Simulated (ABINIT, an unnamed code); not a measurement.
# TePb (Fm-3m): elastic constants by linear response, part 3 of 3

How stiff is TePb (Fm-3m), and how do its ions respond?

ABINIT 10.8.3; DFT LDA, scalar-relativistic, plane waves, PseudoDojo norm-conserving pseudopotentials.

So far. Step 6 (Zone-centre response): The acoustic modes at Γ come out as far as 0.4 cm⁻¹ from zero, where they should vanish, a small numerical error; the Born charges miss their sum rule by 0.045 e, which is fair. Step 7 (Modes with the sum rule): The rule moves no optical mode by more than 0.1 cm⁻¹.

## (8) Finite strains in the unnamed code

Finite strains of the cell give the same constants by another road.

This step: DFT LDA, scalar-relativistic, plane waves, norm-conserving pseudopotentials of its library (PseudoDojo's, some remade) (unnamed code).

Contents of input.yaml:

```yaml
crystal:
  lattice:
    - [-3.190964088, 0.0, 3.190964088]
    - [0.0, 3.190964088, 3.190964088]
    - [-3.190964088, 3.190964088, 0.0]
  atoms:
    - { symbol: Te, position: [0.5, 0.5, 0.5] }
    - { symbol: Pb, position: [0.0, 0.0, 0.0] }
kpoints:
  mp_grid: { grid: [6, 6, 6] }
hamiltonian:
  xc: lda
  pseudopotentials: { kind: nc, accuracy: standard }
scf:
  occupations: { method: fixed }
output:
  forces: true
  stress: true
  eigenvalues: true
basis:
  ecutwfc: 1142.878
elastic:
  mode: relaxed_ion
```

Started as:

```bash
dft run input.yaml --threads 8 --pin off --max-ram 16384MiB --backend cpu --events-out ev --progress --plain --runs-dir out
```

The program printed:

```text
Engine: dft, aarch64-unknown-linux-gnu
Pseudopotentials: kind: nc
Pseudopotential: Te, nc, valence charge 16, recommended cutoff 1120 eV (normal), Te.nc.paw (PseudoDojo's, or run here from an input of PseudoDojo's; its table is named by hamiltonian.pseudopotentials.accuracy)
Pseudopotential: Pb, nc, valence charge 14, recommended cutoff 761.918815 eV (normal), Pb.nc.paw (PseudoDojo's, or run here from an input of PseudoDojo's; its table is named by hamiltonian.pseudopotentials.accuracy)
Functional definition: SPW92
  exchange = slater_x
  correlation = pw_c
Crystal: 2 atoms, lattice volume = 64.982 Å³
Basis set: ecut = 1142.878 eV, 5769 PW (Γ)
Bands: 19, of which v1, the nominal top of the filled ones, is band 15 counted from 1 (14 counted from 0)
Symmetry: 48 space group operations
Space group: Fm-3m (ITA 225), of the structure as read, at distance tolerance 4.0e-5 Å
k-points: 16 of 216
Non-local potential: Te, projectors of the file, l = 0: 3, l = 1: 2, l = 2: 2, l = 3: 2
Non-local potential: Pb, projectors of the file, l = 0: 2, l = 1: 2, l = 2: 2
Initial density: superposition of atomic densities (chi_scale 0.1, normalization cell, long waves kept (reshape's long-wave potential 0.00 eV rms))
Initial wavefunctions: pseudopotential atomic-orbital guess
Functional: x = slater, c = lda
SCF iter   1: F=—  HF=-4758.219763 eV  |F-HF|=—  |Δ(HF+E_count)|=         —  Δρ=2.37e-2  dr2=1.04e0  ethr=3.10e-3  ⟨swp⟩=5.0  Hψ=1239  notcnv=0  defer=26
preconditioner: auto → none  [insulator: Δε(μ)=0.792 eV  Ē_g=14.321 eV  n_scr=14 (ndim 8)  ℏωp=20.6 eV  f_vac=0.000  ε∞_Penn≈3.1]
SCF iter   2: F=—  HF=-4757.876891 eV  |F-HF|=—  |Δ(HF+E_count)|=   3.43e-1  Δρ=7.99e-3  dr2=6.53e-2  ethr=3.10e-3  ⟨swp⟩=3.0  Hψ=589  notcnv=0  defer=24
SCF iter   3: F=—  HF=-4757.858937 eV  |F-HF|=—  |Δ(HF+E_count)|=   1.80e-2  Δρ=3.31e-3  dr2=5.21e-3  ethr=2.18e-4  ⟨swp⟩=3.1  Hψ=516  notcnv=0  defer=26
SCF iter   4: F=—  HF=-4757.858720 eV  |F-HF|=—  |Δ(HF+E_count)|=   2.17e-4  Δρ=1.10e-3  dr2=4.72e-4  ethr=1.74e-5  ⟨swp⟩=2.7  Hψ=558  notcnv=0  defer=26
SCF iter   5: F=—  HF=-4757.858535 eV  |F-HF|=—  |Δ(HF+E_count)|=   1.85e-4  Δρ=3.71e-4  dr2=4.19e-5  ethr=1.57e-6  ⟨swp⟩=2.0  Hψ=416  notcnv=0  defer=25
SCF iter   6: F=—  HF=-4757.858513 eV  |F-HF|=—  |Δ(HF+E_count)|=   2.18e-5  Δρ=2.33e-4  dr2=1.80e-5  ethr=1.40e-7  ⟨swp⟩=2.0  Hψ=521  notcnv=0  defer=23
SCF iter   7: F=—  HF=-4757.858507 eV  |F-HF|=—  |Δ(HF+E_count)|=   5.82e-6  Δρ=7.37e-5  dr2=1.79e-6  ethr=6.00e-8  ⟨swp⟩=3.0  Hψ=608  notcnv=0  defer=22
SCF iter   8: F=—  HF=-4757.858443 eV  |F-HF|=—  |Δ(HF+E_count)|=   6.45e-5  Δρ=1.25e-5  dr2=5.23e-8  ethr=5.98e-9  ⟨swp⟩=2.9  Hψ=541  notcnv=0  defer=21
SCF iter   9: F=—  HF=-4757.858443 eV  |F-HF|=—  |Δ(HF+E_count)|=   2.74e-8  Δρ=1.11e-6  dr2=4.48e-10  ethr=1.74e-10  ⟨swp⟩=2.1  Hψ=483  notcnv=0  defer=21
SCF iter  10: F=—  HF=-4757.858443 eV  |F-HF|=—  |Δ(HF+E_count)|=  2.18e-10  Δρ=8.17e-8  dr2=1.98e-12  ethr=1.49e-12  ⟨swp⟩=2.2  Hψ=543  notcnv=0  defer=21
[...]
SCF 1 converged in 11 iterations: F = -4757.858443 eV  dr2 = 1.84e-14
Crystal: 2 atoms, lattice volume = 64.722 Å³
Basis set: ecut = 1142.878 eV, 5753 PW (Γ)
Symmetry: 16 space group operations
k-points: 30 of 216
Initial density: handed on by an earlier stage of this run
Initial wavefunctions: those handed on with the density
[...]
preconditioner: auto → none  [insulator: Δε(μ)=0.572 eV  Ē_g=14.778 eV  n_scr=14 (ndim 8)  ℏωp=20.6 eV  f_vac=0.008  ε∞_Penn≈3.0]
[...]
SCF 2 converged in 7 iterations: F = -4757.858076 eV  dr2 = 6.95e-14
Crystal: 2 atoms, lattice volume = 65.242 Å³
[...]
preconditioner: auto → none  [insulator: Δε(μ)=0.589 eV  Ē_g=14.750 eV  n_scr=14 (ndim 8)  ℏωp=20.6 eV  f_vac=0.009  ε∞_Penn≈2.9]
[...]
SCF 3 converged in 6 iterations: F = -4757.857924 eV  dr2 = 4.41e-15
Crystal: 2 atoms, lattice volume = 65.112 Å³
[...]
preconditioner: auto → none  [insulator: Δε(μ)=0.585 eV  Ē_g=14.758 eV  n_scr=14 (ndim 8)  ℏωp=20.6 eV  f_vac=0.009  ε∞_Penn≈2.9]
[...]
SCF 4 converged in 3 iterations: F = -4757.858292 eV  dr2 = 1.01e-14
Crystal: 2 atoms, lattice volume = 64.852 Å³
[...]
preconditioner: auto → none  [insulator: Δε(μ)=0.577 eV  Ē_g=14.772 eV  n_scr=14 (ndim 8)  ℏωp=20.6 eV  f_vac=0.009  ε∞_Penn≈2.9]
[...]
SCF 5 converged in 3 iterations: F = -4757.858373 eV  dr2 = 2.62e-15
Symmetry: 8 space group operations
k-points: 46 of 216
[...]
preconditioner: auto → none  [insulator: Δε(μ)=0.561 eV  Ē_g=14.763 eV  n_scr=14 (ndim 8)  ℏωp=20.6 eV  f_vac=0.009  ε∞_Penn≈2.9]
[...]
SCF 6 converged in 7 iterations: F = -4757.858392 eV  dr2 = 7.47e-14
[...]
SCF iter   1: F=—  HF=-4757.858392 eV  |F-HF|=—  |Δ(HF+E_count)|=         —  Δρ=5.89e-7  dr2=7.19e-11  ethr=3.38e-12  ⟨swp⟩=3.3  Hψ=4968  notcnv=0  defer=55
SCF iter   2: F=—  HF=-4757.858392 eV  |F-HF|=—  |Δ(HF+E_count)|=  1.55e-11  Δρ=2.88e-7  dr2=1.48e-11  ethr=2.40e-13 (applied; sched 1.00e-12)  ⟨swp⟩=1.6  Hψ=922  notcnv=0  defer=55
SCF iter   3: F=—  HF=-4757.858392 eV  |F-HF|=—  |Δ(HF+E_count)|=  7.28e-12  Δρ=3.13e-8  dr2=8.47e-13  ethr=4.92e-14 (applied; sched 1.00e-12)  ⟨swp⟩=2.2  Hψ=1069  notcnv=0  defer=55
SCF iter   4: F=-4757.858392 eV  HF=-4757.858392 eV  |F-HF|=1.82e-12  |Δ(HF+E_count)|=  1.82e-12  Δρ=1.15e-8  dr2=4.38e-14  ethr=1.00e-12  ⟨swp⟩=6.0  Hψ=3551  notcnv=0
SCF 7 converged in 4 iterations: F = -4757.858392 eV  dr2 = 4.38e-14
SCF iter   1: F=—  HF=-4757.858430 eV  |F-HF|=—  |Δ(HF+E_count)|=         —  Δρ=1.86e-7  dr2=8.07e-13  ethr=1.00e-12  ⟨swp⟩=7.3  Hψ=4850  notcnv=0  defer=53
preconditioner: auto → none  [insulator: Δε(μ)=0.571 eV  Ē_g=14.765 eV  n_scr=14 (ndim 8)  ℏωp=20.6 eV  f_vac=0.009  ε∞_Penn≈2.9]
SCF iter   2: F=—  HF=-4757.858430 eV  |F-HF|=—  |Δ(HF+E_count)|=  1.82e-12  Δρ=9.24e-8  dr2=1.97e-13  ethr=2.69e-15 (applied; sched 1.00e-12)  ⟨swp⟩=2.7  Hψ=2001  notcnv=0  defer=53
SCF iter   3: F=-4757.858430 eV  HF=-4757.858430 eV  |F-HF|=3.64e-12  |Δ(HF+E_count)|=  1.82e-12  Δρ=5.42e-9  dr2=8.43e-15  ethr=1.00e-12  ⟨swp⟩=4.7  Hψ=3185  notcnv=0
SCF 8 converged in 3 iterations: F = -4757.858430 eV  dr2 = 8.43e-15
SCF iter   1: F=—  HF=-4757.858430 eV  |F-HF|=—  |Δ(HF+E_count)|=         —  Δρ=1.86e-7  dr2=8.28e-13  ethr=1.00e-12  ⟨swp⟩=7.6  Hψ=5382  notcnv=0  defer=61
preconditioner: auto → none  [insulator: Δε(μ)=0.571 eV  Ē_g=14.764 eV  n_scr=14 (ndim 8)  ℏωp=20.6 eV  f_vac=0.009  ε∞_Penn≈2.9]
SCF iter   2: F=—  HF=-4757.858430 eV  |F-HF|=—  |Δ(HF+E_count)|=  9.09e-13  Δρ=9.22e-8  dr2=1.94e-13  ethr=2.76e-15 (applied; sched 1.00e-12)  ⟨swp⟩=2.9  Hψ=2032  notcnv=0  defer=61
SCF iter   3: F=-4757.858430 eV  HF=-4757.858430 eV  |F-HF|=0.00e0  |Δ(HF+E_count)|=  2.73e-12  Δρ=4.06e-9  dr2=7.28e-15  ethr=1.00e-12  ⟨swp⟩=4.7  Hψ=3138  notcnv=0
SCF 9 converged in 3 iterations: F = -4757.858430 eV  dr2 = 7.28e-15
SCF converged after 11 iterations
Free energy (F): -4757.858443 eV
Harris-Foulkes:  -4757.858443 eV  (|F-HF|=1.82e-12)
Internal energy: -4757.858443 eV  (E = F + TS)
E sigma→0 (E₀):  -4757.858443 eV
Fermi energy:    9.301738 eV
--- Per-component energies (eV) ---
  E_band       = -300.189982
  E_kinetic    = 2481.650111
  E_local      = -3073.966531  (includes V_loc(G=0)·N_el)
  E_nonlocal   = -1172.409671
  E_hartree    = 1091.498808
  E_xc         = -1195.917414
  E_vxc        = -718.461506  (∫ρ·V_xc dr)
  E_ewald      = -2888.713745
  E_smearing   = -0.000000  (= −TS)
  E_closure    = 0.000000  (closes the sum)
  Σ components = -4757.858443   (vs F -4757.858443, Δ=0.00e0)
--- Forces (eV/Å), atoms counted from 1 ---
  atom   1  Te    -0.00000000    -0.00000000    -0.00000000
  atom   2  Pb     0.00000000     0.00000000    -0.00000000
  max |Σ_I F_I| component: 2.86e-28 eV/Å
--- Stress (GPa, compression-positive) ---
       -0.051675      -0.000000      -0.000000
       -0.000000      -0.051675       0.000000
       -0.000000       0.000000      -0.051675
  P = ⅓ Tr σ = -0.0517 GPa (-0.517 kbar)
--- Band table (eV; the first three rows and the last of 16) ---
  k-point 0: bands = [... 11 lower, 3.6540, 7.8442, 7.8442, 7.8442, 13.3503, 13.3503, 13.3503, 15.0865]
  k-point 1: bands = [... 11 lower, 2.8624, 7.9205, 7.9205, 8.2725, 12.1376, 12.3873, 12.3873, 14.8935]
  k-point 2: bands = [... 11 lower, 1.3676, 8.1512, 8.1512, 8.8804, 10.6612, 11.0505, 11.0505, 15.8712]
  k-point 15: bands = [... 11 lower, 1.2609, 4.8672, 5.7292, 7.9446, 12.0660, 13.5517, 15.3615, 15.3998]
--- Elastic constants: 2 strain directions × 4 members + reference (group order 48) ---
  dense FFT box of the reference and of every strained cell: 50×50×50
  strains applied: 11, 23; error gains: componentwise 1.00 (the most a stress slope's error grows in a printed constant), spectral 1.73 (1 for all six strains in a standard setting)
  C = ∂σ_k/∂η_j (tension-positive GPa; Voigt order 11 22 33 23 13 12):
       136.327      5.192      5.192     -0.000      0.000     -0.000
         5.192    136.327      5.192      0.000      0.000     -0.000
         5.192      5.192    136.327     -0.000      0.000     -0.000
         0.000     -0.000      0.000     15.701     -0.000     -0.000
        -0.000      0.000      0.000     -0.000     15.701      0.000
        -0.000      0.000     -0.000      0.000     -0.000     15.701
  reference stress σ⁰ (GPa):      0.052      0.052      0.052     -0.000      0.000      0.000
  C* (energy form; C + prestress term) asymmetry max|C*_kj − C*_jk| = 4.441e-15 GPa — a small one proves nothing (zero by symmetry where the batch's group is 432, −43m or m−3m); a large one is finite-difference/SCF noise where every solve meets its electron count
  moduli (Voigt/Reuss/Hill, GPa): K = 48.90/48.90/48.90   G = 35.65/22.57/29.11   E = 72.86   ν = 0.252
  mechanically stable: yes (min eigenvalue of sym C = 15.70 GPa)
  strain η (Voigt 11):  stress-route row diagonal C_11 = 136.33 GPa, energy-path curvature d²(F+E_count+ΔE)/dδ²/Ω₀ = 136.33 GPa
    cells at ±δ against ±2δ: C11 136.34 and 136.38 GPa, apart by 0.03 % of the column's largest entry
         δ    σ_11 (GPa)             F (eV)   n_scf  n_hpsi   n_pw
    -4.000e-3      -0.5080       -4757.8580762       7   10997   5753   relax 0 steps, max|allowed force component| 5.01e-29 eV/Å
    -2.000e-3      -0.2246       -4757.8583731       3    7776   5769   relax 0 steps, max|allowed force component| 6.56e-28 eV/Å
     2.000e-3       0.3208       -4757.8582921       3    7611   5769   relax 0 steps, max|allowed force component| 8.05e-28 eV/Å
     4.000e-3       0.5830       -4757.8579240       6    8988   5769   relax 0 steps, max|allowed force component| 4.13e-28 eV/Å
  strain η (Voigt 23):  stress-route row diagonal C_44 = 15.70 GPa, energy-path curvature d²(F+E_count+ΔE)/dδ²/Ω₀ = 15.66 GPa
    cells at ±δ against ±2δ: C44 15.70 and 15.69 GPa, apart by 0.03 % of the column's largest entry
         δ    σ_23 (GPa)             F (eV)   n_scf  n_hpsi   n_pw
    -4.000e-3      -0.0628       -4757.8583921       7   15213   5769   relax 0 steps, max|allowed force component| 2.03e-28 eV/Å
    -2.000e-3      -0.0314       -4757.8584301       3   11472   5769   relax 0 steps, max|allowed force component| 2.13e-27 eV/Å
     2.000e-3       0.0314       -4757.8584301       3   10958   5769   relax 0 steps, max|allowed force component| 3.94e-31 eV/Å
     4.000e-3       0.0628       -4757.8583921       4   11430   5769   relax 0 steps, max|allowed force component| 2.05e-28 eV/Å
```

It took 7.6 s on 8 threads of Arm Neoverse V2, shared host; peak memory 0.66 GiB.

This step gave:

```
pressure          : -0.05168 GPa
gap on the k-mesh : 0.5813 eV
```

The Voigt bulk modulus by finite strains is 48.90 GPa.

## (9) The two compared

The two runs side by side. Further quantities:

```tsv
quantity	ABINIT	unnamed code
C11 (GPa)	136.9	136.3
C12 (GPa)	5.31	5.19
C13 (GPa)	5.31	5.19
C22 (GPa)	136.9	136.3
C23 (GPa)	5.31	5.19
C33 (GPa)	136.9	136.3
C44 (GPa)	15.7	15.7
C55 (GPa)	15.7	15.7
C66 (GPa)	15.7	15.7
```

## (10) Outcome

```json
{"space group after relaxation": "Fm-3m", "volume per atom": "32.5 Å³", "highest optical zone-centre mode (no LO-TO term)": "36.2 cm⁻¹", "highest mode moved by the LO-TO term": "98.7 cm⁻¹", "mean high-frequency dielectric constant": "36.3", "largest Born charge in size (third of the trace)": "5.67 e", "mean static dielectric constant": "269.9", "C11, C33, C44, C12 (relaxed ions)": "136.9, 136.9, 15.7, 5.31 GPa", "imaginary optical modes at the zone centre (no q mesh in this session)": "none"}
```

In words: TePb (Fm-3m) has a bulk modulus of 49.17 GPa (Voigt mean, relaxed ions). With an inversion centre the piezoelectric tensor vanishes by symmetry. At the LDA level the optical modes of TePb (Fm-3m) at the zone centre (no LO-TO term) lie at 36 cm⁻¹. Along the directions run, the highest mode that the macroscopic field moves lies at 99 cm⁻¹. Lattice motion raises the mean dielectric constant from 36.33 to 269.9. Clamped and relaxed constants agree within 0.5 GPa. Strain response and finite strains agree within 0.4 % of the largest constant. The Born charge of Te is -5.673 e against a formal charge of -2: displacements drive charge along the bonds, a mark of mixed ionic and covalent bonding and of large LO-TO splittings. The Lyddane-Sachs-Teller relation holds: (ωLO/ωTO)² is 7.43 and ε₀/ε∞ is 7.43. These are harmonic frequencies at zero temperature: anharmonic shifts and linewidths and thermal expansion are left out. Spin-orbit coupling is left out, which can matter for the heavy elements here.

Calculation against experiment:

| quantity | measured | LDA PseudoDojo norm-conserving, ABINIT |
| --- | --- | --- |
| lattice constant a (Å) | 6.4397 | 6.382 (-0.9 %) |
| infrared mode, TO at Gamma (cm⁻¹) | 18 | 36 (+101.1 %) |

Measured values from arxiv:1709.02863 (2017) and arxiv:0808.3152 (2008).

**Verdict.** The lattice constant a is off by -0.9 %: fair agreement. The infrared mode is off by +101.1 %: a clear miss. The grades are ours: good and fair within 0.7 and 1.5 % for the lattice constant a and 3 and 7 % for the infrared mode. For lattice constants and infrared mode the calculation has a static lattice, without zero-point motion or thermal expansion (measured at up to 125 K).

[Host names and launcher messages were left out of these logs when they were recorded.]

[Logs are printed without paths, hosts, clocks, repeated set-up lines and the standing remarks that a program may print on its own settings, such as how far it seeks lower states.]

[Hosts, paths, dates, database ids (printed as entryN), source tags and the programs' standing remarks are cut or masked in the printed files.]
